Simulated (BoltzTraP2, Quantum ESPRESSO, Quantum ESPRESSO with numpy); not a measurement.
## Strain and the band edges of NaCl

Wanted: volume and shear deformation potentials of NaCl, with elastic constants from the same runs.

Program: Quantum ESPRESSO 7.5. Level of theory: DFT PBE, scalar-relativistic, plane waves, PseudoDojo norm-conserving pseudopotentials. Results are calculated unless marked as measured.

Report form: the programs' logs are mostly left out.

The database entry behind the starting cell differs from later determinations by our own check (an axis about 0.4 % short against later determinations), so it need not match the best structure at ambient conditions.

## (1) The starting structure

It takes space group Fm-3m (No. 225, cubic). Conventional cell: a = 5.620 Å, b = 5.620 Å, c = 5.620 Å, α = 90.00°, β = 90.00°, γ = 90.00°. Nearest to Na lie 6 Cl at 2.81 Å. Cl has 6 Na at 2.81 Å nearest. Farther neighbours and most contacts between anions are not listed.

## (2) Ground state

The self-consistent density of the unstrained cell, on which its band runs build.

Contents of scf.in:

```
 &control
    calculation='scf',
    prefix='x',
    outdir='./tmp',
    pseudo_dir='./pseudo',
    tprnfor=.true.,
    tstress=.true.,
 /
 &system
    ibrav=0,
    nat=2,
    ntyp=2,
    ecutwfc=88.0,
    occupations='fixed',
    nbnd=10,
 /
 &electrons
    conv_thr=1.0d-12,
    mixing_beta=0.7,
    electron_maxstep=100,
 /
ATOMIC_SPECIES
 Na     22.9898  Na.upf
 Cl     35.4500  Cl.upf
CELL_PARAMETERS angstrom
     0.000000000    2.810000000    2.810000000
     2.810000000    0.000000000    2.810000000
     2.810000000    2.810000000    0.000000000
ATOMIC_POSITIONS crystal
 Na     0.000000000   0.000000000   0.000000000
 Cl     0.500000000   0.500000000   0.500000000
K_POINTS automatic
 8 8 8 0 0 0
```

The run is started by

```sh
OMP_NUM_THREADS=1 mpirun -n 8 pw.x -nk 8 -in scf.in > scf.out
```

Elapsed: 4.2 s, on 8 MPI ranks of Arm Neoverse V2, shared host; peak memory 0.08 GiB; 33 s of CPU time.

Numbers from this step:

```
free energy                  : -1693.8084 eV
energy per atom              : -846.9042 eV
volume per atom              : 22.19 Å³
pressure                     : 1.070 GPa
gap on the ground-state mesh : 5.150 eV
```

At this level the gap is 5.15 eV on the k-mesh of the self-consistent run, which can miss the band edges.

## (3) Effective masses

Central differences along 13 directions give the curvature at each extremum. Two step lengths are used, which the caption names.

Contents of bands.in:

```
 &control
  verbosity = 'high'
    calculation='bands',
    prefix='x',
    outdir='./tmp',
    pseudo_dir='./pseudo',
 /
 &system
  nbnd = 16
    ibrav=0,
    nat=2,
    ntyp=2,
    ecutwfc=88.0,
    occupations='fixed',
 /
 &electrons
  diago_full_acc = .true.
  diago_thr_init = 1.0d-9
    conv_thr=1.0d-12,
    mixing_beta=0.7,
    electron_maxstep=100,
 /
ATOMIC_SPECIES
 Na     22.9898  Na.upf
 Cl     35.4500  Cl.upf
CELL_PARAMETERS angstrom
     0.000000000    2.810000000    2.810000000
     2.810000000    0.000000000    2.810000000
     2.810000000    2.810000000    0.000000000
ATOMIC_POSITIONS crystal
 Na     0.000000000   0.000000000   0.000000000
 Cl     0.500000000   0.500000000   0.500000000
K_POINTS crystal
 106
   0.000000000  0.000000000  0.000000000 1
   0.000000000  0.003577803  0.003577803 1
   0.003577803  0.000000000  0.003577803 1
   0.003577803  0.003577803  0.000000000 1
   0.002529889  0.002529889  0.005059778 1
  -0.002529889  0.002529889  0.000000000 1
   0.002529889  0.005059778  0.002529889 1
  -0.002529889  0.000000000  0.002529889 1
      [... 98 more points cut here ...]
```

The run is started by

```sh
OMP_NUM_THREADS=1 mpirun -n 8 pw.x -nk 8 -in bands.in > bands.out
```

Wall time 8.1 s (8 MPI ranks); peak memory 0.09 GiB; 64 s of CPU time.

This step gave:

```
gap                             : 5.150 eV
least direct gap at the extrema : 5.150 eV
```

Principal masses from central differences at 0.008 and 0.03 1/Å; none where several bands meet, where no mass tensor could be fitted or where the gap at the point is too small for a parabola; 0.04 and 0.08 1/Å away from Γ, where the plane-wave count jumps with k. Band extrema:

```csv
band,point,k1,k2,k3,valleys in the zone,degeneracy,E - E_VBM (eV),direct gap there (eV),m1 (m_e),m2 (m_e),m3 (m_e),DOS mass of one valley (m_e),conductivity mass (m_e),non-parabolicity (1/eV)
conduction,Γ,0,0,0,1,1,5.15,5.15,0.398,0.398,0.398,0.398,0.398,-
valence,Γ,0,0,0,1,3,0,5.15,-,-,-,-,-,-
```

The refined gap is 5.150 eV, within a few meV of the value on the ground-state mesh. The valence top is threefold here, which spin–orbit coupling would split.

## (4) Ground state of the strained cell: uniform, +1 %

Uniform scaling of the cell gives the volume potentials and the stiffness against it.

The cell differs from the one that the last finished run ended in (a 3.974 → 4.014 Å, b 3.974 → 4.014 Å, c 3.974 → 4.014 Å).

Changes to scf.in since step 2:

```diff
@@ -17,3 +17,3 @@
  &electrons
-    conv_thr=1.0d-12,
+    conv_thr=1.0d-10,
     mixing_beta=0.7,
@@ -25,5 +25,5 @@
 CELL_PARAMETERS angstrom
-     0.000000000    2.810000000    2.810000000
-     2.810000000    0.000000000    2.810000000
-     2.810000000    2.810000000    0.000000000
+     0.000000000    2.838100000    2.838100000
+     2.838100000    0.000000000    2.838100000
+     2.838100000    2.838100000    0.000000000
 ATOMIC_POSITIONS crystal
@@ -32,2 +32,2 @@
 K_POINTS automatic
- 8 8 8 0 0 0
+ 6 6 6 0 0 0
```

The run is started by

```sh
OMP_NUM_THREADS=1 mpirun -n 8 pw.x -nk 8 -in scf.in > scf.out
```

Elapsed: 2.5 s, on 8 MPI ranks; peak memory 0.39 GiB; 19 s of CPU time.

The run ends at a pressure of 0.27 GPa.

## (5) Strained cell: uniform, +1 %

The levels at the band extrema in this cell.

Contents of bands.in:

```
 &control
  verbosity = 'high'
    calculation='bands',
    prefix='x',
    outdir='./tmp',
    pseudo_dir='./pseudo',
 /
 &system
  nbnd = 16
    ibrav=0,
    nat=2,
    ntyp=2,
    ecutwfc=88.0,
    occupations='fixed',
 /
 &electrons
  diago_full_acc = .true.
  diago_thr_init = 1.0d-9
    conv_thr=1.0d-10,
    mixing_beta=0.7,
    electron_maxstep=100,
 /
ATOMIC_SPECIES
 Na     22.9898  Na.upf
 Cl     35.4500  Cl.upf
CELL_PARAMETERS angstrom
     0.000000000    2.838100000    2.838100000
     2.838100000    0.000000000    2.838100000
     2.838100000    2.838100000    0.000000000
ATOMIC_POSITIONS crystal
 Na     0.000000000   0.000000000   0.000000000
 Cl     0.500000000   0.500000000   0.500000000
K_POINTS crystal
 2
   0.000000000  0.000000000  0.000000000 1
   0.000000000  0.000000000  0.000000000 1
```

The run is started by

```sh
OMP_NUM_THREADS=1 mpirun -n 8 pw.x -nk 8 -in bands.in > bands.out
```

Run time: 1.2 s. Hardware: 8 MPI ranks; peak memory 0.39 GiB; 8.8 s of CPU time.

From the highest filled level of the list; bands 1 to 8 are filled. Levels at the listed points:

```csv
k1,k2,k3,band 6 (eV),band 7 (eV),band 8 (eV),band 9 (eV),band 10 (eV),band 11 (eV)
0,0,0,0,0,0,5.035,11.03,11.03
0,0,0,0,0,0,5.035,11.03,11.03
```

## (6) Ground state of the strained cell: uniform, -1 %

The opposite sign, so that central differences cancel the even orders.

The cell differs from the one that the last finished run ended in (a 4.014 → 3.934 Å, b 4.014 → 3.934 Å, c 4.014 → 3.934 Å).

Changes to scf.in since step 4:

```diff
@@ -25,5 +25,5 @@
 CELL_PARAMETERS angstrom
-     0.000000000    2.838100000    2.838100000
-     2.838100000    0.000000000    2.838100000
-     2.838100000    2.838100000    0.000000000
+     0.000000000    2.781900000    2.781900000
+     2.781900000    0.000000000    2.781900000
+     2.781900000    2.781900000    0.000000000
 ATOMIC_POSITIONS crystal
```

The run is started by

```sh
OMP_NUM_THREADS=1 mpirun -n 8 pw.x -nk 8 -in scf.in > scf.out
```

Elapsed: 2.4 s, on 8 MPI ranks; peak memory 0.39 GiB.

The run ends at a pressure of 1.99 GPa.

## (7) Strained cell: uniform, -1 %

Changes to bands.in since step 5:

```diff
@@ -26,5 +26,5 @@
 CELL_PARAMETERS angstrom
-     0.000000000    2.838100000    2.838100000
-     2.838100000    0.000000000    2.838100000
-     2.838100000    2.838100000    0.000000000
+     0.000000000    2.781900000    2.781900000
+     2.781900000    0.000000000    2.781900000
+     2.781900000    2.781900000    0.000000000
 ATOMIC_POSITIONS crystal
```

The run is started by

```sh
OMP_NUM_THREADS=1 mpirun -n 8 pw.x -nk 8 -in bands.in > bands.out
```

It took 1.2 s on 8 MPI ranks; peak memory 0.39 GiB.

From the highest filled level of the list; bands 1 to 8 are filled. Levels at the listed points:

```csv
k1,k2,k3,band 6 (eV),band 7 (eV),band 8 (eV),band 9 (eV),band 10 (eV),band 11 (eV)
0,0,0,0,0,0,5.27,11.09,11.09
0,0,0,0,0,0,5.27,11.09,11.09
```

## (8) Ground state of the strained cell: along z, +1 %

A stretch along z lowers the symmetry: it can split degenerate edges and shift valleys on the z axis against those on x and y.

The cell differs from the one that the last finished run ended in (a 3.934 → 3.994 Å, b 3.934 → 3.994 Å, c 3.934 → 3.974 Å, γ 60.0 → 59.7°).

Changes to scf.in since step 6:

```diff
@@ -25,5 +25,5 @@
 CELL_PARAMETERS angstrom
-     0.000000000    2.781900000    2.781900000
-     2.781900000    0.000000000    2.781900000
-     2.781900000    2.781900000    0.000000000
+     0.000000000    2.810000000    2.838100000
+     2.810000000    0.000000000    2.838100000
+     2.810000000    2.810000000    0.000000000
 ATOMIC_POSITIONS crystal
```

The run is started by

```sh
OMP_NUM_THREADS=1 mpirun -n 8 pw.x -nk 8 -in scf.in > scf.out
```

Wall time 3.7 s (8 MPI ranks); peak memory 0.39 GiB; 29 s of CPU time.

The run ends at a pressure of 0.80 GPa.

## (9) Strained cell: along z, +1 %

Changes to bands.in since step 7:

```diff
@@ -26,5 +26,5 @@
 CELL_PARAMETERS angstrom
-     0.000000000    2.781900000    2.781900000
-     2.781900000    0.000000000    2.781900000
-     2.781900000    2.781900000    0.000000000
+     0.000000000    2.810000000    2.838100000
+     2.810000000    0.000000000    2.838100000
+     2.810000000    2.810000000    0.000000000
 ATOMIC_POSITIONS crystal
```

The run is started by

```sh
OMP_NUM_THREADS=1 mpirun -n 8 pw.x -nk 8 -in bands.in > bands.out
```

Elapsed: 1.2 s, on 8 MPI ranks; peak memory 0.39 GiB.

From the highest filled level of the list; bands 1 to 8 are filled. Levels at the listed points:

```csv
k1,k2,k3,band 6 (eV),band 7 (eV),band 8 (eV),band 9 (eV),band 10 (eV),band 11 (eV)
0,0,0,-0.0078,-0.0078,0,5.106,11,11.07
0,0,0,-0.0078,-0.0078,0,5.106,11,11.07
```

## (10) Ground state of the strained cell: along z, -1 %

The same strain reversed: the difference of the two runs gives the linear term.

The cell differs from the one that the last finished run ended in (a 3.994 → 3.954 Å, b 3.994 → 3.954 Å, α 60.2 → 59.8°, β 60.2 → 59.8°, γ 59.7 → 60.3°).

Changes to scf.in since step 8:

```diff
@@ -25,4 +25,4 @@
 CELL_PARAMETERS angstrom
-     0.000000000    2.810000000    2.838100000
-     2.810000000    0.000000000    2.838100000
+     0.000000000    2.810000000    2.781900000
+     2.810000000    0.000000000    2.781900000
      2.810000000    2.810000000    0.000000000
```

The run is started by

```sh
OMP_NUM_THREADS=1 mpirun -n 8 pw.x -nk 8 -in scf.in > scf.out
```

The job ended after 3.7 s (8 MPI ranks; peak memory 0.39 GiB).

The run ends at a pressure of 1.37 GPa.

## (11) Strained cell: along z, -1 %

Changes to bands.in since step 9:

```diff
@@ -26,4 +26,4 @@
 CELL_PARAMETERS angstrom
-     0.000000000    2.810000000    2.838100000
-     2.810000000    0.000000000    2.838100000
+     0.000000000    2.810000000    2.781900000
+     2.810000000    0.000000000    2.781900000
      2.810000000    2.810000000    0.000000000
```

The run is started by

```sh
OMP_NUM_THREADS=1 mpirun -n 8 pw.x -nk 8 -in bands.in > bands.out
```

Elapsed: 1.2 s, on 8 MPI ranks; peak memory 0.39 GiB; 9.2 s of CPU time.

From the highest filled level of the list; bands 1 to 8 are filled. Levels at the listed points:

```csv
k1,k2,k3,band 6 (eV),band 7 (eV),band 8 (eV),band 9 (eV),band 10 (eV),band 11 (eV)
0,0,0,-0.0081,0,0,5.187,11.04,11.04
0,0,0,-0.0081,0,0,5.187,11.04,11.04
```

## (12) Ground state of the strained cell: shear along [111], +1 %

A shear along [111] gives the trigonal potential and C44.

The cell differs from the one that the last finished run ended in (a 3.954 → 4.014 Å, b 3.954 → 4.014 Å, c 3.974 → 4.014 Å, α 59.8 → 58.7°, β 59.8 → 58.7°, γ 60.3 → 58.7°).

Changes to scf.in since step 10:

```diff
@@ -25,5 +25,5 @@
 CELL_PARAMETERS angstrom
-     0.000000000    2.810000000    2.781900000
-     2.810000000    0.000000000    2.781900000
-     2.810000000    2.810000000    0.000000000
+     0.056200000    2.838100000    2.838100000
+     2.838100000    0.056200000    2.838100000
+     2.838100000    2.838100000    0.056200000
 ATOMIC_POSITIONS crystal
```

The run is started by

```sh
OMP_NUM_THREADS=1 mpirun -n 8 pw.x -nk 8 -in scf.in > scf.out
```

Elapsed: 3.7 s, on 8 MPI ranks; peak memory 0.39 GiB.

The run ends at a pressure of 1.07 GPa.

## (13) Strained cell: shear along [111], +1 %

Changes to bands.in since step 11:

```diff
@@ -26,5 +26,5 @@
 CELL_PARAMETERS angstrom
-     0.000000000    2.810000000    2.781900000
-     2.810000000    0.000000000    2.781900000
-     2.810000000    2.810000000    0.000000000
+     0.056200000    2.838100000    2.838100000
+     2.838100000    0.056200000    2.838100000
+     2.838100000    2.838100000    0.056200000
 ATOMIC_POSITIONS crystal
```

The run is started by

```sh
OMP_NUM_THREADS=1 mpirun -n 8 pw.x -nk 8 -in bands.in > bands.out
```

Run time: 1.2 s. Hardware: 8 MPI ranks; peak memory 0.39 GiB.

From the highest filled level of the list; bands 1 to 8 are filled. Levels at the listed points:

```csv
k1,k2,k3,band 6 (eV),band 7 (eV),band 8 (eV),band 9 (eV),band 10 (eV),band 11 (eV)
0,0,0,-0.116,0,0,5.106,10.76,11.16
0,0,0,-0.116,0,0,5.106,10.76,11.16
```

## (14) Ground state of the strained cell: shear along [111], -1 %

The cell differs from the one that the last finished run ended in (a 4.014 → 3.935 Å, b 4.014 → 3.935 Å, c 4.014 → 3.935 Å, α 58.7 → 61.3°, β 58.7 → 61.3°, γ 58.7 → 61.3°).

Changes to scf.in since step 12:

```diff
@@ -25,5 +25,5 @@
 CELL_PARAMETERS angstrom
-     0.056200000    2.838100000    2.838100000
-     2.838100000    0.056200000    2.838100000
-     2.838100000    2.838100000    0.056200000
+    -0.056200000    2.781900000    2.781900000
+     2.781900000   -0.056200000    2.781900000
+     2.781900000    2.781900000   -0.056200000
 ATOMIC_POSITIONS crystal
```

The run is started by

```sh
OMP_NUM_THREADS=1 mpirun -n 8 pw.x -nk 8 -in scf.in > scf.out
```

Elapsed: 3.7 s, on 8 MPI ranks; peak memory 0.39 GiB; 28 s of CPU time.

The run ends at a pressure of 1.07 GPa.

## (15) Strained cell: shear along [111], -1 %

Changes to bands.in since step 13:

```diff
@@ -26,5 +26,5 @@
 CELL_PARAMETERS angstrom
-     0.056200000    2.838100000    2.838100000
-     2.838100000    0.056200000    2.838100000
-     2.838100000    2.838100000    0.056200000
+    -0.056200000    2.781900000    2.781900000
+     2.781900000   -0.056200000    2.781900000
+     2.781900000    2.781900000   -0.056200000
 ATOMIC_POSITIONS crystal
```

The run is started by

```sh
OMP_NUM_THREADS=1 mpirun -n 8 pw.x -nk 8 -in bands.in > bands.out
```

Elapsed: 1.2 s, on 8 MPI ranks; peak memory 0.39 GiB; 9 s of CPU time.

From the highest filled level of the list; bands 1 to 8 are filled. Levels at the listed points:

```csv
k1,k2,k3,band 6 (eV),band 7 (eV),band 8 (eV),band 9 (eV),band 10 (eV),band 11 (eV)
0,0,0,-0.1084,-0.1084,0,5.073,10.85,10.85
0,0,0,-0.1084,-0.1084,0,5.073,10.85,10.85
```

## (16) Deformation potentials

Levels of different cells share no zero. Differences between bands need none; single edges are taken against the potential at the nuclei and a deep semicore band.

This step: DFT PBE, scalar-relativistic, plane waves, PseudoDojo norm-conserving pseudopotentials (Quantum ESPRESSO with numpy post-processing).

This step gave:

* bulk modulus: 28.6 GPa
* conduction volume potential: -2.027 eV, from the deepest semicore band
* valence volume potential: 1.892 eV, from the deepest semicore band
* C11: 58.6 GPa
* C12: 13.6 GPa
* C44: 12.6 GPa
* shear deformation potential b: 0.264 eV (Bir-Pikus, valence band at Γ)
* shear deformation potential d: -2.16 eV (Bir-Pikus, valence band at Γ)
* effective acoustic potentials: 2.03, 3.3 eV, electrons and holes, as the scattering model takes them: the volume part, with a shear part where a uniaxial potential or b and d were obtained; below cubic symmetry the r.m.s. over the strain directions that were run, each counted once
* volume deformation potential of the gap: -3.919 eV, dE_gap/dlnV
* pressure coefficient of the gap: 137.1 meV/GPa

Central differences at +-0.01; hydro per unit volume strain; trig: xy = yz = xz; mean over a degenerate set; potential at the nuclei: smooth potential under a Gaussian of 0.2 Å, mean over atoms; neither reference gives absolute potentials. Deformation, by row:

```csv
strain,band,point,kx (Å⁻¹),ky (Å⁻¹),kz (Å⁻¹),"dE/d(strain), from the electrostatic potential at the nuclei (eV)",the same from the deepest semicore band (eV),lowest branch less the mean (eV),highest branch less the mean (eV)
hydro,conduction,Γ,0,0,0,-3.181,-2.027,-,-
hydro,valence,Γ,0,0,0,0.738,1.892,0,0
zz,conduction,Γ,0,0,0,-3.176,-2.023,-,-
zz,valence,Γ,0,0,0,0.74,1.893,-0.264,0.529
trig,conduction,Γ,0,0,0,-0.021,-0.017,-,-
trig,valence,Γ,0,0,0,0.005,0.01,-7.482,3.741
```

One per cent more volume, by uniform scaling, moves the gap of 5.15 eV by -39 meV.

## (17) Outcome

```yaml
bulk_modulus: 28.6 GPa
conduction_volume_potential: -2.027 eV, from the deepest semicore band
valence_volume_potential: 1.892 eV, from the deepest semicore band
c11: 58.6 GPa
c12: 13.6 GPa
c44: 12.6 GPa
shear_deformation_potential_b: 0.264 eV (Bir-Pikus, valence band at Γ)
shear_deformation_potential_d: -2.16 eV (Bir-Pikus, valence band at Γ)
effective_acoustic_potentials: 2.03, 3.3 eV, electrons and holes, as the scattering model takes them: the volume part, with a shear part where a uniaxial potential or b and d were obtained; below cubic symmetry the r.m.s. over the strain directions that were run, each counted once
volume_deformation_potential_of_the_gap: -3.919 eV, dE_gap/dlnV
pressure_coefficient_of_the_gap: 137.1 meV/GPa
```

In words: The gap changes by -3.92 eV per unit of uniform volume strain, and by 137 meV per GPa of hydrostatic pressure. Uniform shrinking of the cell opens the gap. Differences between bands need no reference. Shifts of a single edge depend on the reference, and neither one used here is absolute. Without spin–orbit coupling the valence top is threefold; the coupling would split off one band and change the heavy-hole masses.

[Launcher and loader lines and one remark on files are left out of these logs.]

[Logs are printed without paths, hosts, clocks, repeated set-up lines and the standing remarks that a program may print on its own settings, such as how far it seeks lower states.]

[Hosts, paths, dates, database ids (printed as entryN), source tags and the programs' standing remarks are cut or masked in the printed files.]
